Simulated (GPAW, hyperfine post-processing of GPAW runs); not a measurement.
# Reading the 23Na spectrum of NaMnCl3

Calculated values: DFT, revPBE+U, plane-wave PAW, GPAW setups, collinear spin, scalar-relativistic (GPAW), contact and point-dipole shifts scaled to 330 K with Θ = 0 K (a pure Curie law); spin-only moments, above the ordering temperature.

```xyz
10
Lattice="3.2955 1.9027 6.2090 -3.2955 1.9027 6.2090 0.0000 -3.8053 6.2090" Properties=species:S:1:pos:R:3 pbc="T T T"
Mn    0.0000    0.0000   12.2808
Mn    0.0000    0.0000    6.3462
Cl   -2.1411    0.2167   10.9707
Cl    1.2582    1.7459   10.9707
Cl    0.8829   -1.9626   10.9707
Cl    2.1411   -0.2167    7.6563
Cl   -1.2582   -1.7459    7.6563
Cl   -0.8829    1.9626    7.6563
Na    0.0000    0.0000   15.9279
Na    0.0000    0.0000    2.6991
```

23Na MAS at 11.7 T (131.8 MHz), 30 kHz, 330 K; contact and dipolar shift alone, no orbital or quadrupolar part; lines under 1.5 % of the strongest are left out. NMR lines, with heights relative to the strongest:

```csv
position (ppm),intensity
1244.4,6.8
1471.9,46
1699.5,100
1927.0,47
2154.5,18
2382.1,47
2609.6,19
2837.2,8.7
3064.7,2.1
```

Q: Find the isotropic shifts among the lines and assign them to the Na sites.

Sidebands are spaced by 228 ppm (the spinning rate over the resonance of 131.8 MHz). An isotropic line need not be the tallest: it is the area-weighted centre of its own family of sidebands, and the one that stays put when the rate is changed. Isotropic shifts: 1927 ppm for atom 9 and the 1 atom equivalent to it (10 Mn through links of 83° (3), 122 to 127° (6) and 139° (3)), reduced anisotropy 917 ppm.

The run (GPAW, SCF, revPBE+U, spin-polarised, NaMnCl3, 10 atoms, k-mesh 4×4×4, cutoff 500 eV) took 1.9 min on 4 MPI ranks of Arm Neoverse V1, shared host.

[Logs are printed without paths, hosts, clocks, repeated set-up lines and the standing remarks that a program may print on its own settings, such as how far it seeks lower states.]

[Hosts, paths, dates, database ids (printed as entryN), source tags and the programs' standing remarks are cut or masked in the printed files.]
